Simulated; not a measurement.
Planning a run of the program on SrZrS3 (Pnma). The input:

```yaml
crystal:
  lattice:
    - [7.103, 0.0, 0.0]
    - [0.0, 9.758, 0.0]
    - [0.0, 0.0, 6.731]
  atoms:
    - { symbol: Sr, position: [0.0807734878, 0.25, 0.4749540424] }
    - { symbol: Sr, position: [0.4192265122, 0.75, 0.9749540424] }
    - { symbol: Sr, position: [0.5807734878, 0.25, 0.0250459576] }
    - { symbol: Sr, position: [0.9192265122, 0.75, 0.5250459576] }
    - { symbol: Zr, position: [0.0, 0.0, 0.0] }
    - { symbol: Zr, position: [0.5, 0.0, 0.5] }
    - { symbol: Zr, position: [0.5, 0.5, 0.5] }
    - { symbol: Zr, position: [0.0, 0.5, 0.0] }
    - { symbol: S, position: [0.5196191056, 0.75, 0.4027317532] }
    - { symbol: S, position: [0.9803808944, 0.25, 0.9027317532] }
    - { symbol: S, position: [0.0196191056, 0.75, 0.0972682468] }
    - { symbol: S, position: [0.4803808944, 0.25, 0.5972682468] }
    - { symbol: S, position: [0.3026785416, 0.0502321797, 0.1933251528] }
    - { symbol: S, position: [0.1973214584, 0.9497678203, 0.6933251528] }
    - { symbol: S, position: [0.8026785416, 0.4497678203, 0.3066748472] }
    - { symbol: S, position: [0.6973214584, 0.5502321797, 0.8066748472] }
    - { symbol: S, position: [0.3026785416, 0.4497678203, 0.1933251528] }
    - { symbol: S, position: [0.1973214584, 0.5502321797, 0.6933251528] }
    - { symbol: S, position: [0.8026785416, 0.0502321797, 0.3066748472] }
    - { symbol: S, position: [0.6973214584, 0.9497678203, 0.8066748472] }
kpoints:
  mp_grid: { grid: [4, 2, 4] }
  band_path:
    path:
      - [[0.0, 0.0, 0.0], [0.5, 0.0, 0.0], [0.5, 0.5, 0.0], [0.0, 0.5, 0.0], [0.0, 0.0, 0.0], [0.0, 0.0, 0.5], [0.5, 0.0, 0.5], [0.5, 0.5, 0.5], [0.0, 0.5, 0.5], [0.0, 0.0, 0.5]]
      - [[0.5, 0.0, 0.0], [0.5, 0.0, 0.5]]
      - [[0.0, 0.5, 0.0], [0.0, 0.5, 0.5]]
      - [[0.5, 0.5, 0.0], [0.5, 0.5, 0.5]]
    npoints: 10
hamiltonian:
  xc: lda
scf:
  occupations: { method: fermi_dirac, width: 0.02 }
  n_extra_bands: 10
output:
  eigenvalues: true
  write_density: true
  write_potential: true
  elf: true
  volumetric_format: npy
```

```sh
dft run input.yaml --threads 3 --pin off --max-ram 92160MiB --backend cuda --events-out ev --progress --plain --runs-dir out --devices 1 --max-vram 13GiB
```

Q: How long will it take on 1 × NVIDIA H100 80GB HBM3 (shared by 6 runs) with 3 threads of AMD EPYC 7R13 (Zen 3), shared host, and how much memory?

It took 17 s; on shared hardware allow 8.4 s to 34 s. Peak host memory was 1.3 GiB. The sizes that set the cost: 9129 plane waves a state, 18 irreducible k points and 8 SCF cycles.

[Paths, hosts, dates, memory and timing lines, banners, echoed tables and standing remarks are left out of the program output.]

[Logs are printed without paths, hosts, clocks, repeated set-up lines and the standing remarks that a program may print on its own settings, such as how far it seeks lower states.]

[Runs of the session that timed out or met a known fault of the program may be left out.]

[Cells called generated may have been cut or substituted from an entry of the Crystallography Open Database or the Materials Project.]

[Hosts, paths, dates, database ids (printed as entryN), source tags and the programs' standing remarks are cut or masked in the printed files.]
